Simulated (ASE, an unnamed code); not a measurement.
# Void in ZrH (64 atoms): cost and accuracy of settings, part 2 of 2

One fixed geometry of void in ZrH (64 atoms) is solved on a ladder of settings. A setting counts as converged where the r.m.s. difference of forces stays under 1 % of the r.m.s. force.

unnamed code; Kohn-Sham DFT, PBE, PAW (set soft_2), plane waves.

The cell: 32 Zr and 32 H. The main run has no spin polarisation.

So far. Step 8 (Dispersion D4): Forces differ from the reference by 6.3 meV/Å r.m.s., 2.0 % of their size; the pressure by -1.6 GPa. Step 9 (Cutoff 500 eV): Forces differ from the reference by 0.32 meV/Å r.m.s., 0.10 % of their size, well within a tolerance of 1 %; the energy by -0.97 meV/atom. It took 2 min and 9 cycles; the reference's time can't be set against it, since the two runs asked for unlike analyses.

### Step 11. The reference in detail (continued)

Electrostatic potential energy in the ab plane at fractional z = 0.519, through the centre, with atoms of Zr within 0.45 Å of it. With pseudopotentials it is smooth inside the atoms' cores, unlike the true potential.

Values in eV, 13 rows by 16 columns, each cell a mean:
```
  2   9  14  13   7   2   7  13  14   9   2   4  11  14  11   4
-45  -8  10   7 -24 -49 -23   7  10 -11 -47 -38   0  10  -1 -39
-49  -9  10   6 -29 -55 -28   5   8 -13 -51 -42  -1  10  -1 -42
  0   9  14  12   4  -3   3  10  11   6  -2   1  10  14  10   2
  7  11  14  15  14  13  13  14  14  13  12  13  15  15  12   8
-31  -2  12  15  15  15  15  15  15  15  15  15  15  13   3 -25
-58 -15  10  15  16  16  15  15  15  15  16  16  15  12  -5 -52
-13   4  13  15  15  15  15  15  15  15  15  15  15  14   7  -9
  9  12  15  15  13  12  13  14  15  13  12  12  14  15  13  10
 -9   5  13  11   0 -13  -2  10  12   5 -11  -7   8  13   9  -5
-57 -15   9   6 -31 -60 -35   4   9 -14 -56 -49  -4  10  -2 -48
-36  -5  11   9 -13 -36 -16   8  11  -3 -32 -27   3  11   3 -28
  6  11  14  14  10   6   9  13  14  11   7   8  12  14  12   7
```
Columns run along a (9.7 Å; values clipped at the 3rd and 97th percentile), rows up along b (9.7 Å). Atoms in or near the plane, at fractional coordinates: Zr at (0.00, 0.16), Zr at (0.00, 0.50), Zr at (0.00, 0.83), Zr at (0.34, 0.17), Zr at (0.33, 0.83), Zr at (0.67, 0.17), Zr at (0.67, 0.83).

Mean Löwdin charges: H -0.18, Zr +0.26 e (they miss 0.65 % of the electrons, so they add up to more than the cell's charge). Charges this small depend on the projection, at times even in sign. Within 0.4 eV of the Fermi level the largest share is Zr d (91 % of the projected weight).

### Step 12. Structure statistics

Bonds and neighbours are counted at the geometry of the runs.

Density 5.23 g/cm³, 14.63 Å³ an atom.

Pair distribution functions g(r), in bins of 0.2 Å:

| r (Å) | total | H-H | H-Zr | Zr-Zr |
| --- | --- | --- | --- | --- |
| 1.90 | 0.37 | 0.00 | 0.74 | 0.00 |
| 2.10 | 4.84 | 0.00 | 9.69 | 0.00 |
| 2.30 | 0.00 | 0.00 | 0.00 | 0.00 |
| 2.50 | 0.86 | 3.45 | 0.00 | 0.00 |
| 2.70 | 0.00 | 0.00 | 0.00 | 0.00 |
| 2.90 | 0.00 | 0.00 | 0.00 | 0.00 |
| 3.10 | 0.16 | 0.22 | 0.00 | 0.43 |
| 3.30 | 3.38 | 3.80 | 0.00 | 9.76 |
| 3.50 | 0.29 | 0.00 | 0.00 | 1.18 |
| 3.70 | 0.40 | 0.00 | 0.79 | 0.00 |
| 3.90 | 2.50 | 0.05 | 4.98 | 0.00 |
| 4.10 | 2.47 | 4.95 | 2.46 | 0.00 |
| 4.30 | 0.00 | 0.00 | 0.00 | 0.00 |
| 4.50 | 0.71 | 1.47 | 0.00 | 1.40 |
| 4.70 | 0.26 | 0.51 | 0.00 | 0.55 |
| 4.90 | 0.67 | 0.83 | 0.47 | 0.89 |
| 5.10 | 1.89 | 1.06 | 3.25 | 0.00 |
| 5.30 | 0.96 | 1.94 | 0.94 | 0.00 |
| 5.50 | 0.00 | 0.00 | 0.00 | 0.00 |
| 5.70 | 1.26 | 0.00 | 0.00 | 5.04 |
| 5.90 | 2.07 | 2.33 | 1.80 | 2.33 |
| 6.10 | 0.79 | 0.00 | 1.57 | 0.00 |
| 6.30 | 0.31 | 0.00 | 0.63 | 0.00 |
| 6.50 | 0.70 | 1.00 | 0.40 | 0.99 |
| 6.70 | 1.34 | 1.78 | 0.90 | 1.78 |
| 6.90 | 1.73 | 1.71 | 2.59 | 0.02 |
| 7.10 | 0.74 | 0.13 | 1.38 | 0.06 |
| 7.30 | 1.26 | 1.58 | 0.22 | 3.02 |

Bonds by pair of elements; cutoffs follow the first minimum of g(r), held within bounds set by covalent radii, and pairs that aren't listed don't count as bonded:

| pair A-B | cutoff (Å) | bonds | mean length (Å) | spread (Å) | shortest (Å) | B about A | A about B |
| --- | --- | --- | --- | --- | --- | --- | --- |
| H-Zr | 2.48 | 119 | 2.04 | 0.029 | 1.96 | 3.72 | 3.72 |

How many atoms have how many bonded neighbours:

| element | mean | 2 | 3 | 4 |
| --- | --- | --- | --- | --- |
| H | 3.72 | 1 | 7 | 24 |
| Zr | 3.72 | 1 | 7 | 24 |

Bond angles (no mean is given where the spread exceeds 20°):

| angle | count | mean (°) | spread (°) |
| --- | --- | --- | --- |
| Zr-H-Zr | 166 | 110 | 3.2 |
| H-Zr-H | 166 | - | - |

For some of the pairs, g(r) has its first main peak near 2.47 Å (H-H), 2.04 Å (H-Zr) and 3.33 Å (Zr-Zr). By these cutoffs 75 % of H atoms have 4 and 75 % of Zr atoms have 4 bonded neighbours. The Zr-H-Zr angle averages 110° with a spread of 3°.

The surroundings of Zr33, picked at random, nearest first, numbered as they follow in the input and with coordinates relative to it.

| atom | x | y | z | distance (Å) | bonds | Löwdin charge (e) | Fx | Fy | Fz (eV/Å) |
| --- | --- | --- | --- | --- | --- | --- | --- | --- | --- |
| Zr33 | 0.00 | 0.00 | 0.00 | 0.00 | 4 | 0.20 | -0.32 | 0.89 | 0.13 |
| H36 | 0.00 | -1.61 | 1.23 | 2.02 | 4 | -0.17 | -0.23 | 0.13 | 0.20 |
| H38 | 0.01 | -1.62 | -1.21 | 2.02 | 4 | -0.17 | 0.01 | 0.10 | -0.15 |
| H44 | 0.02 | 1.62 | -1.23 | 2.03 | 3 | -0.20 | 0.08 | 0.07 | 0.05 |
| H42 | -0.02 | 1.66 | 1.28 | 2.10 | 3 | -0.20 | 0.12 | -0.18 | -0.22 |
| Zr25 | 0.01 | -3.20 | 0.03 | 3.20 | 4 | 0.27 | -0.03 | -0.39 | -0.13 |
| Zr9 | -3.23 | 0.07 | 0.04 | 3.23 | 4 | 0.27 | -0.10 | -0.65 | -0.25 |
| Zr53 | 3.26 | 0.03 | 0.02 | 3.26 | 4 | 0.20 | 0.31 | 0.50 | 0.03 |
| Zr40 | -0.02 | 3.27 | 0.01 | 3.27 | 4 | 0.26 | -0.49 | -0.69 | 0.14 |
| Zr37 | 1.64 | -1.58 | -2.44 | 3.34 | 3 | 0.33 | -0.25 | -0.14 | -0.48 |
| Zr34 | 1.57 | -1.61 | 2.47 | 3.34 | 4 | 0.38 | 0.55 | -0.16 | 0.67 |
| Zr22 | -1.62 | 1.67 | -2.41 | 3.35 | 3 | 0.28 | 0.46 | 0.08 | 0.19 |
| Zr14 | -1.62 | -1.60 | -2.46 | 3.35 | 4 | 0.25 | 0.20 | 0.01 | 0.06 |
| Zr10 | -1.66 | -1.58 | 2.51 | 3.40 | 4 | 0.26 | 0.75 | -0.19 | 0.09 |
| Zr18 | -1.65 | 1.64 | 2.50 | 3.42 | 4 | 0.30 | 1.66 | 0.27 | 0.31 |

The column of bonds counts only the pairs H-Zr within 2.48 Å; other neighbours, such as metal atoms beside each other in a compound, aren't counted, and periodic images can show an atom twice.

### Step 13. Outcome

```json
{
 "free energy per atom": "-2100.1093 eV/atom",
 "density": "5.233 g/cm³",
 "pressure": "-1.431 GPa",
 "r.m.s. force component": "0.319 eV/Å",
 "wall time of the 8 DFT runs": "18 min"
}
```

Tightening the reference moves its forces by 0.10 % with a cutoff of 500 eV and 5.9 % with the k-mesh 3×3×3, so it isn't converged in k-sampling. Of the other numerical variants, support functions low (0.29 %) stays within 1 % of the reference; cutoff 250 eV (3.2 %) and Γ point alone (28 %) lie over 1 %. Among the changes of functional, dispersion, potentials or spin set against this reference, dispersion D4 moves the forces most, by 6.3 meV/Å r.m.s. (2.0 %). At 64 atoms the run with support functions low takes roughly 1.5 times the time of plane waves (whose run also made extra analyses, so the like-for-like ratio is larger), in 11 SCF cycles against 9. Differences between support functions and plane waves include what basis error the plane-wave run still has.

39 levels are partly filled, by over 2 % (on the run's k-points): no clear gap opens at this level. Counting bonds as in the table, 75 % of H atoms have 4 and 75 % of Zr atoms have 4 bonded neighbours.

What to keep in mind: The geometry was built by rule, was displaced at random and isn't relaxed at this level: its force components are 0.32 eV/Å r.m.s.

Measured cost of this study's runs, whether or not they are used above (ZrH, 64 atoms), on shared hosts:

| program | run | level | k-mesh | cutoff | hardware | wall time |
| --- | --- | --- | --- | --- | --- | --- |
| ASE | building the cell | – | – | – | 1 thread of Intel Xeon at 2.80GHz (Skylake/Cascade Lake) | 1.2 s |
| unnamed code | SCF and DOS | PBE | 2×2×2 | 420 eV | 4 threads of AMD EPYC 7R43 (Zen 3) | 78 s |
| unnamed code | SCF and DOS | PBE | 2×2×2 | 990 eV | 4 threads of AMD EPYC 7R43 (Zen 3) | 5.5 min |
| unnamed code | SCF and DOS (altered settings) | PBE | 1×1×1 | 420 eV | 4 threads of AMD EPYC 7R43 (Zen 3) | 14 s |
| unnamed code | SCF and DOS | PBE | 3×3×3 | 420 eV | 4 threads of AMD EPYC 7R43 (Zen 3) | 4.9 min |
| unnamed code | SCF and DOS (altered settings) | PBE | 2×2×2 | 250 eV | 4 threads of AMD EPYC 7R43 (Zen 3) | 41 s |
| unnamed code | SCF | PBE, low-accuracy support functions | 2×2×2 | 420 eV | 4 threads of AMD EPYC 7R43 (Zen 3) | 1.9 min |
| unnamed code | SCF and DOS | PBE+D4 | 2×2×2 | 420 eV | 4 threads of AMD EPYC 7R43 (Zen 3) | 90 s |
| unnamed code | SCF and DOS | PBE | 2×2×2 | 500 eV | 4 threads of AMD EPYC 7R43 (Zen 3) | 2 min |

[Logs are printed without paths, hosts, clocks, repeated set-up lines and the standing remarks that a program may print on its own settings, such as how far it seeks lower states.]

[Hosts, paths, dates, database ids (printed as entryN), source tags and the programs' standing remarks are cut or masked in the printed files.]
